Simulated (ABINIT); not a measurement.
# CsI (Pm-3m): G0W0 in ABINIT against the k mesh

How does the gap of CsI (Pm-3m) converge in the k mesh?

Method: PBE and many-body steps on it, plane waves, in ABINIT 10.8.3.

## 1. Starting point

Symmetry: Pm-3m, No. 221, cubic system. The conventional cell has a = 4.567 Å, b = 4.567 Å, c = 4.567 Å, α = 90.00°, β = 90.00°, γ = 90.00°. Nearest to Cs lie 8 I at 3.95 Å. Nearest to I lie 8 Cs at 3.95 Å. Farther neighbours and most contacts between anions are not listed.

The cell and positions come from the Crystallography Open Database and are kept as given unless a step says otherwise. Spin-orbit coupling is left out unless a step names it.

## 2. Empty states on the mesh, 4×4×4 mesh, 489 bands

This step: ABINIT 10.8.3; DFT, PBE, plane waves, norm-conserving pseudopotentials.

The sums over transitions need many empty states on a uniform mesh; this step solves for them.

File run.abi:

```
acell 3*1.0 Angstrom
rprim 
  4.566700000000 0.000000000000 0.000000000000
  0.000000000000 4.566700000000 0.000000000000
  0.000000000000 0.000000000000 4.566700000000
ntypat 2
znucl 55 53
natom 2
typat 1 2
xred 
  0.000000000000 0.000000000000 0.000000000000
  0.500000000000 0.500000000000 0.500000000000
pp_dirpath "pseudos"
pseudos "Cs.upf, I.upf"
ecut 31
ngkpt 4 4 4
nshiftk 1
shiftk 0 0 0
kptopt 1
chksymbreak 0
iscf -2
irdden 1
istwfk *1
nband 489
nbdbuf 44
tolwfr 1e-09
nstep 60
prtvol 0
indata_prefix "in"
outdata_prefix "out"
tmpdata_prefix "tmp"
```

Launch:

```console
$ OMP_NUM_THREADS=1 mpirun -n 4 abinit run.abi > log
```

Numbers of over 12 decimals in the logs are rounded to 6 here.

The log of the run:

```text
.Version 10.8.3 of ABINIT. v10.8.2 released Aug 2026.

 Symmetries : space group Pm -3 m (#221); Bravais cP (primitive cubic)
[... echo of the input left out ...]
== DATASET  1 ==================================================================
-   mpi_nproc: 4, omp_nthreads: 1 (-1 if OMP is not activated)

--- !DatasetInfo
iteration_state: {dtset: 1, }
dimensions: {natom: 2, nkpt: 10, mband: 489, nsppol: 1, nspinor: 1, nspden: 1, mpw: 5400, }
cutoff_energies: {ecut:  31.0, pawecutdg:  -1.0, }
[...]
6.07553    6.07587    6.07640    6.07993    6.08023    6.08152    6.08194    6.08316
   6.08618    6.09065    6.09223    6.09759    6.11748    6.12441    6.14536    6.15115
   6.15687
 prteigrs : prtvol=0 or 1, do not print more k-points.

== END DATASET(S) ==============================================================
================================================================================

 -outvars: echo values of variables after computation  --------
            nband         489
             nkpt          10
          spgroup         221
 [... the other variables as echoed above ...]

 Calculation completed.
```

Elapsed: 9.6 min, on 4 MPI ranks of Intel Xeon Platinum 8488C (Sapphire Rapids), shared host; peak memory 0.75 GiB; 39 min of CPU time.

This step gave:

* gap: 3.883 eV
* k of the valence top: 0.5, 0.5, 0
* k of the conduction bottom: 0, 0, 0
* least direct gap: 3.969 eV
* k points computed: 10
* lowest point of the top converged band, above the valence top: 148.7233 eV

On this mesh the gap is 3.883 eV.

The density comes from a self-consistent run that is not shown.

## 3. Empty states on the mesh, 2×2×2 mesh, 128 bands

Edit run.abi of step 2 so:

```diff
@@ -15,3 +15,3 @@
 ecut 31
-ngkpt 4 4 4
+ngkpt 2 2 2
 nshiftk 1
@@ -23,4 +23,4 @@
 istwfk *1
-nband 489
-nbdbuf 44
+nband 128
+nbdbuf 10
 tolwfr 1e-09
```

The log of the run:

```text
.Version 10.8.3 of ABINIT. v10.8.2 released Aug 2026.

 Symmetries : space group Pm -3 m (#221); Bravais cP (primitive cubic)
[... echo of the input left out ...]
== DATASET  1 ==================================================================
-   mpi_nproc: 4, omp_nthreads: 1 (-1 if OMP is not activated)

--- !DatasetInfo
iteration_state: {dtset: 1, }
dimensions: {natom: 2, nkpt: 4, mband: 128, nsppol: 1, nspinor: 1, nspden: 1, mpw: 5400, }
cutoff_energies: {ecut:  31.0, pawecutdg:  -1.0, }
[...]
2.21881    2.21881    2.21881    2.22958    2.22958    2.22958    2.23282    2.23282
   2.23282    2.28194    2.28194    2.28200    2.29267    2.29267    2.29408    2.30117
 prteigrs : prtvol=0 or 1, do not print more k-points.

== END DATASET(S) ==============================================================
================================================================================

 -outvars: echo values of variables after computation  --------
            nband         128
             nkpt           4
          spgroup         221
 [... the other variables as echoed above ...]

 Calculation completed.
```

It took 27 s on 4 MPI ranks; peak memory 0.37 GiB; 1.8 min of CPU time.

This step gave:

```
gap                                                           : 3.883 eV
k of the valence top                                          : 0.5, 0.5, 0
k of the conduction bottom                                    : 0, 0, 0
least direct gap                                              : 3.969 eV
k points computed                                             : 4
lowest point of the top converged band, above the valence top : 56.5047 eV
```

On this mesh the gap is 3.883 eV.

## 4. Empty states on the mesh, 6×6×6 mesh, 128 bands

Edit run.abi of step 3 so:

```diff
@@ -15,3 +15,3 @@
 ecut 31
-ngkpt 2 2 2
+ngkpt 6 6 6
 nshiftk 1
```

The log of the run:

```text
.Version 10.8.3 of ABINIT. v10.8.2 released Aug 2026.

 Symmetries : space group Pm -3 m (#221); Bravais cP (primitive cubic)
[... echo of the input left out ...]
== DATASET  1 ==================================================================
-   mpi_nproc: 4, omp_nthreads: 1 (-1 if OMP is not activated)

--- !DatasetInfo
iteration_state: {dtset: 1, }
dimensions: {natom: 2, nkpt: 20, mband: 128, nsppol: 1, nspinor: 1, nspden: 1, mpw: 5400, }
cutoff_energies: {ecut:  31.0, pawecutdg:  -1.0, }
[...]
2.21881    2.21881    2.21881    2.22958    2.22958    2.22958    2.23282    2.23282
   2.23282    2.28194    2.28194    2.28200    2.29267    2.29267    2.29408    2.30117
 prteigrs : prtvol=0 or 1, do not print more k-points.

== END DATASET(S) ==============================================================
================================================================================

 -outvars: echo values of variables after computation  --------
            nband         128
             nkpt          20
          spgroup         221
 [... the other variables as echoed above ...]

 Calculation completed.
```

It took 1.8 min on 4 MPI ranks; peak memory 0.54 GiB.

Numbers from this step:

| Property | Result |
| --- | --- |
| gap | 3.883 eV |
| k of the valence top | 0.5, 0.5, 0 |
| k of the conduction bottom | 0, 0, 0 |
| least direct gap | 3.969 eV |
| k points computed | 20 |
| lowest point of the top converged band, above the valence top | 56.5047 eV |

On this mesh the gap is 3.883 eV.

## 5. Screening, 2×2×2 mesh, 118 bands, screening to 130.6 eV

The RPA dielectric matrix is built and inverted for each q.

This step: RPA screening on PBE, plane waves, norm-conserving pseudopotentials.

Edit run.abi of step 4 so:

```diff
@@ -15,3 +15,3 @@
 ecut 31
-ngkpt 6 6 6
+ngkpt 2 2 2
 nshiftk 1
@@ -20,10 +20,11 @@
 chksymbreak 0
-iscf -2
-irdden 1
 istwfk *1
-nband 128
-nbdbuf 10
-tolwfr 1e-09
-nstep 60
-prtvol 0
+occopt 1
+irdwfk 1
+optdriver 3
+nband 118
+ecuteps 4.8
+inclvkb 2
+awtr 1
+symchi 1
 indata_prefix "in"
```

The log of the run:

```text
.Version 10.8.3 of ABINIT. v10.8.2 released Aug 2026.

 Symmetries : space group Pm -3 m (#221); Bravais cP (primitive cubic)
[... echo of the input left out ...]
== DATASET  1 ==================================================================
-   mpi_nproc: 4, omp_nthreads: 1 (-1 if OMP is not activated)

--- !DatasetInfo
iteration_state: {dtset: 1, }
dimensions: {natom: 2, nkpt: 4, mband: 118, nsppol: 1, nspinor: 1, nspden: 1, mpw: 5400, }
cutoff_energies: {ecut:  31.0, pawecutdg:  -1.0, }
electrons: {nelect:   1.60000000E+01, charge:   0.00000000E+00, occopt:   1.00000000E+00, tsmear:   1.00000000E-02, }

 SCREENING: Calculation of the susceptibility and dielectric matrices

 Based on a program developped by R.W. Godby, V. Olevano, G. Onida, and L. Reining.
 Incorporated in ABINIT by V. Olevano, G.-M. Rignanese, and M. Torrent.
.Using double precision arithmetic ; gwpc =  8

[... cell and pseudopotentials left out ...]
--------------------------------------------------------------------------------

 ==== K-mesh for the wavefunctions ====
 Number of points in the irreducible wedge :     4
[... list of points left out ...]
 Together with 48 symmetry operations and time-reversal symmetry
 yields     8 points in the full Brillouin Zone.

 ==== Q-mesh for the screening function ====
 Number of points in the irreducible wedge :     4
[... list of points left out ...]
 Together with 48 symmetry operations and time-reversal symmetry
 yields     8 points in the full Brillouin Zone.

 setmesh: FFT mesh size selected  =    32x   32x   32
          total number of points  =        32768

 vcoul_init : cutoff-mode = AUXILIARY_FUNCTION
 q-points for optical limit:   1
     1)      0.000010    0.000020    0.000030

- screening: taking advantage of time-reversal symmetry
- Maximum band index for partially occupied states nbvw = 8
- Remaining bands to be divided among processors   nbcw = 110
- Number of bands treated by each node ~27

 Number of electrons calculated from density =   16.0000; Expected =   16.0000
 average of density, n =  0.024895
 r_s =    2.1245
 omega_plasma =   15.2200 [eV]

 calculating chi0 at frequencies [eV] :
  1    0.000000E+00    0.000000E+00
  2    0.000000E+00    1.521996E+01

--------------------------------------------------------------------------------
  q-point number  1        q = ( 0.000000, 0.000000, 0.000000) [r.l.u.]
--------------------------------------------------------------------------------
[... chi0 elements left out ...]
 For q-point:  0.000010 0.000020 0.000030
  dielectric constant =   3.9848
  dielectric constant without local fields =   4.7706

  Average fulfillment of the sum rule on Im[epsilon] for q-point    1 :     89.52  [%]
[... wings left out ...]
  q-point number  2        q = ( 0.500000, 0.000000, 0.000000) [r.l.u.]
--------------------------------------------------------------------------------
[... chi0 elements left out ...]
  Average fulfillment of the sum rule on Im[epsilon] for q-point    2 :     97.30  [%]

 [... 2 further q-points ...]
```

The job ended after 7.2 s (4 MPI ranks; peak memory 0.78 GiB; 28 s of CPU time).

Numbers from this step:

```
ε∞ with local fields, on this mesh, along the program's q direction : 3.985
the same without local fields                                       : 4.771
plasma frequency                                                    : 15.22 eV
plane waves in the screening matrix                                 : 341
```

Local fields lower ε∞ by 16 %. On a Γ-centred mesh this coarse the value itself is usually too large, while a short band sum pulls it down.

## 6. 2×2×2

This step: G0W0 on PBE, plane waves, norm-conserving pseudopotentials.

Edit run.abi of step 5 so:

```diff
@@ -23,8 +23,17 @@
 irdwfk 1
-optdriver 3
+optdriver 4
 nband 118
+gwcalctyp 0
+ecutsigx 31
+symsigma 1
+nkptgw 2
+kptgw 
+  0.5000000000 0.5000000000 0.0000000000
+  0.0000000000 0.0000000000 0.0000000000
+bdgw 
+  6 10
+  6 11
 ecuteps 4.8
-inclvkb 2
-awtr 1
-symchi 1
+irdscr 1
+ppmodel 1
 indata_prefix "in"
```

The log of the run:

```text
.Version 10.8.3 of ABINIT. v10.8.2 released Aug 2026.

 Symmetries : space group Pm -3 m (#221); Bravais cP (primitive cubic)
[... echo of the input left out ...]
== DATASET  1 ==================================================================
-   mpi_nproc: 4, omp_nthreads: 1 (-1 if OMP is not activated)

--- !DatasetInfo
iteration_state: {dtset: 1, }
dimensions: {natom: 2, nkpt: 4, mband: 118, nsppol: 1, nspinor: 1, nspden: 1, mpw: 5400, }
cutoff_energies: {ecut:  31.0, pawecutdg:  -1.0, }
electrons: {nelect:   1.60000000E+01, charge:   0.00000000E+00, occopt:   1.00000000E+00, tsmear:   1.00000000E-02, }

 SIGMA: Calculation of the GW corrections

 Based on a program developped by R.W. Godby, V. Olevano, G. Onida, and L. Reining.
 Incorporated in ABINIT by V. Olevano, G.-M. Rignanese, and M. Torrent.
.Using double precision arithmetic ; gwpc =  8

[... cell and pseudopotentials left out ...]
--------------------------------------------------------------------------------

 ==== K-mesh for the wavefunctions ====
 Number of points in the irreducible wedge :     4
[... list of points left out ...]
 Together with 48 symmetry operations and time-reversal symmetry
 yields     8 points in the full Brillouin Zone.

 ==== Q-mesh for screening function ====
 Number of points in the irreducible wedge :     4
[... list of points left out ...]
 Together with 48 symmetry operations and time-reversal symmetry
 yields     8 points in the full Brillouin Zone.

 vcoul_init : cutoff-mode = AUXILIARY_FUNCTION
 q-points for optical limit:   1
     1)      0.000010    0.000020    0.000030
 setmesh: FFT mesh size selected  =    45x   45x   45
          total number of points  =        91125

 Number of electrons calculated from density =   16.0000; Expected =   16.0000
 average of density, n =  0.024895
 r_s =    2.1245
 omega_plasma =   15.2200 [eV]

 === KS Band Gaps ===
  >>>> For spin  1
   Minimum direct gap =   3.9685 [eV], located at k-point      :   0.0000  0.0000  0.0000
   Fundamental gap    =   3.8826 [eV], Top of valence bands at :   0.5000  0.5000  0.0000
                                       Bottom of conduction at :   0.0000  0.0000  0.0000
 SIGMA fundamental parameters:
 PLASMON POLE MODEL  1
 number of plane-waves for SigmaX                 5257
 number of plane-waves for SigmaC and W            341
 number of plane-waves for wavefunctions          5257
 number of bands                                   118
 number of independent spin polarizations            1
 number of spinorial components                      1
 number of k-points in IBZ                           4
 number of q-points in IBZ                           4
 number of symmetry operations                      48
 number of k-points in BZ                            8
 number of q-points in BZ                            8
 number of frequencies for dSigma/dE                 9
 frequency step for dSigma/dE [eV]                0.25
 number of omega for Sigma on real axis              0
 max omega for Sigma on real axis  [eV]           0.00
 zcut for avoiding poles [eV]                     0.10

 EPSILON^-1 parameters (SCR file):
 dimension of the eps^-1 matrix on file            341
 dimension of the eps^-1 matrix used               341
 number of plane-waves for wavefunctions          5257
 number of bands                                   118
 number of q-points in IBZ                           4
 number of frequencies                               2
 number of real frequencies                          1
 number of imag frequencies                          1

 matrix elements of self-energy operator (all in [eV])

 Perturbative Calculation

--- !SelfEnergy_ee
iteration_state: {dtset: 1, }
kpoint     : [   0.500,    0.500,    0.000, ]
spin       : 1
KS_gap     :    4.255
QP_gap     :    5.770
Delta_QP_KS:    1.515
data: !SigmaeeData |
     Band     E0 <VxcDFT>   SigX SigC(E0)      Z dSigC/dE  Sig(E)    E-E0       E
        6   0.521 -10.701 -13.733   1.685   0.797  -0.254 -11.774  -1.073  -0.552
        7   0.521 -10.701 -13.733   1.685   0.797  -0.254 -11.774  -1.073  -0.552
        8   1.377 -11.203 -14.147   1.707   0.799  -0.251 -12.192  -0.989   0.387
        9   5.632  -6.829  -3.015  -3.184   0.835  -0.198  -6.303   0.526   6.157
       10   6.310  -7.442  -3.404  -3.211   0.833  -0.200  -6.753   0.689   6.999

--- !SelfEnergy_ee
iteration_state: {dtset: 1, }
kpoint     : [   0.000,    0.000,    0.000, ]
spin       : 1
KS_gap     :    3.968
QP_gap     :    5.506
Delta_QP_KS:    1.538
data: !SigmaeeData |
     Band     E0 <VxcDFT>   SigX SigC(E0)      Z dSigC/dE  Sig(E)    E-E0       E
        6   1.291 -11.186 -14.119   1.689   0.800  -0.251 -12.180  -0.994   0.297
        7   1.291 -11.186 -14.119   1.689   0.800  -0.251 -12.180  -0.994   0.297
        8   1.291 -11.186 -14.119   1.689   0.800  -0.251 -12.180  -0.994   0.297
        9   5.259  -6.808  -2.875  -3.283   0.838  -0.194  -6.264   0.544   5.803
       10   5.570  -6.872  -3.054  -3.151   0.834  -0.199  -6.316   0.557   6.127
       11   5.570  -6.872  -3.054  -3.151   0.834  -0.199  -6.316   0.557   6.127

== END DATASET(S) ==============================================================
================================================================================

 -outvars: echo values of variables after computation  --------
           etotal      0.0000000000E+00
            nband         118
             nkpt           4
          spgroup         221
 [... the other variables as echoed above ...]

 Calculation completed.
```

It took 10 s on 4 MPI ranks; peak memory 0.84 GiB; 40 s of CPU time.

This step gave:

* G0W0 gap on the points computed: 5.416 eV
* starting gap on the mesh: 3.883 eV
* k of the valence top: 0.5, 0.5, 0
* k of the conduction bottom: 0, 0, 0
* Z at the valence top: 0.799
* Z at the conduction bottom: 0.838
* least direct G0W0 gap on the computed points: 5.506 eV

## 7. Screening, 4×4×4 mesh, 118 bands, screening to 130.6 eV

This step: RPA screening on PBE, plane waves, norm-conserving pseudopotentials.

Edit run.abi of step 6 so:

```diff
@@ -15,3 +15,3 @@
 ecut 31
-ngkpt 2 2 2
+ngkpt 4 4 4
 nshiftk 1
@@ -23,17 +23,8 @@
 irdwfk 1
-optdriver 4
+optdriver 3
 nband 118
-gwcalctyp 0
-ecutsigx 31
-symsigma 1
-nkptgw 2
-kptgw 
-  0.5000000000 0.5000000000 0.0000000000
-  0.0000000000 0.0000000000 0.0000000000
-bdgw 
-  6 10
-  6 11
 ecuteps 4.8
-irdscr 1
-ppmodel 1
+inclvkb 2
+awtr 1
+symchi 1
 indata_prefix "in"
```

The log of the run:

```text
.Version 10.8.3 of ABINIT. v10.8.2 released Aug 2026.

 Symmetries : space group Pm -3 m (#221); Bravais cP (primitive cubic)
[... echo of the input left out ...]
== DATASET  1 ==================================================================
-   mpi_nproc: 4, omp_nthreads: 1 (-1 if OMP is not activated)

--- !DatasetInfo
iteration_state: {dtset: 1, }
dimensions: {natom: 2, nkpt: 10, mband: 118, nsppol: 1, nspinor: 1, nspden: 1, mpw: 5400, }
cutoff_energies: {ecut:  31.0, pawecutdg:  -1.0, }
electrons: {nelect:   1.60000000E+01, charge:   0.00000000E+00, occopt:   1.00000000E+00, tsmear:   1.00000000E-02, }

 SCREENING: Calculation of the susceptibility and dielectric matrices

 Based on a program developped by R.W. Godby, V. Olevano, G. Onida, and L. Reining.
 Incorporated in ABINIT by V. Olevano, G.-M. Rignanese, and M. Torrent.
.Using double precision arithmetic ; gwpc =  8

[... cell and pseudopotentials left out ...]
--------------------------------------------------------------------------------

 ==== K-mesh for the wavefunctions ====
 Number of points in the irreducible wedge :    10
[... list of points left out ...]
 Together with 48 symmetry operations and time-reversal symmetry
 yields    64 points in the full Brillouin Zone.

 ==== Q-mesh for the screening function ====
 Number of points in the irreducible wedge :    10
[... list of points left out ...]
 Together with 48 symmetry operations and time-reversal symmetry
 yields    64 points in the full Brillouin Zone.

 setmesh: FFT mesh size selected  =    32x   32x   32
          total number of points  =        32768

 vcoul_init : cutoff-mode = AUXILIARY_FUNCTION
 q-points for optical limit:   1
     1)      0.000010    0.000020    0.000030

- screening: taking advantage of time-reversal symmetry
- Maximum band index for partially occupied states nbvw = 8
- Remaining bands to be divided among processors   nbcw = 110
- Number of bands treated by each node ~27

 Number of electrons calculated from density =   16.0000; Expected =   16.0000
 average of density, n =  0.024895
 r_s =    2.1245
 omega_plasma =   15.2200 [eV]

 calculating chi0 at frequencies [eV] :
  1    0.000000E+00    0.000000E+00
  2    0.000000E+00    1.521996E+01

--------------------------------------------------------------------------------
  q-point number  1        q = ( 0.000000, 0.000000, 0.000000) [r.l.u.]
--------------------------------------------------------------------------------
[... chi0 elements left out ...]
 For q-point:  0.000010 0.000020 0.000030
  dielectric constant =   3.1231
  dielectric constant without local fields =   3.8022

  Average fulfillment of the sum rule on Im[epsilon] for q-point    1 :     89.69  [%]
[... wings left out ...]
  q-point number  2        q = ( 0.250000, 0.000000, 0.000000) [r.l.u.]
--------------------------------------------------------------------------------
[... chi0 elements left out ...]
  Average fulfillment of the sum rule on Im[epsilon] for q-point    2 :    102.53  [%]

 [... 8 further q-points ...]
```

Elapsed: 38 s, on 4 MPI ranks; peak memory 1.3 GiB.

This step gave:

| Property | Result |
| --- | --- |
| ε∞ with local fields, on this mesh, along the program's q direction | 3.123 |
| the same without local fields | 3.802 |
| plasma frequency | 15.22 eV |
| plane waves in the screening matrix | 341 |

[end of part 1 of 2]

[Paths, hosts, dates, memory and timing lines, banners, echoed tables and standing remarks are left out of the program output.]

[Logs are printed without paths, hosts, clocks, repeated set-up lines and the standing remarks that a program may print on its own settings, such as how far it seeks lower states.]

[Runs of the session that timed out or met a known fault of the program may be left out.]

[Hosts, paths, dates, database ids (printed as entryN), source tags and the programs' standing remarks are cut or masked in the printed files.]

[G0W0 gaps are taken among the corrected bands and points alone; a level outside them can change the order at an edge.]

[Where the unnamed code stands beside ABINIT at settings called matched, ABINIT's density can come from a denser mesh and the files from another edition; pairs whose starting gaps differed by over 0.03 eV were left out, so agreement reads better than it is.]
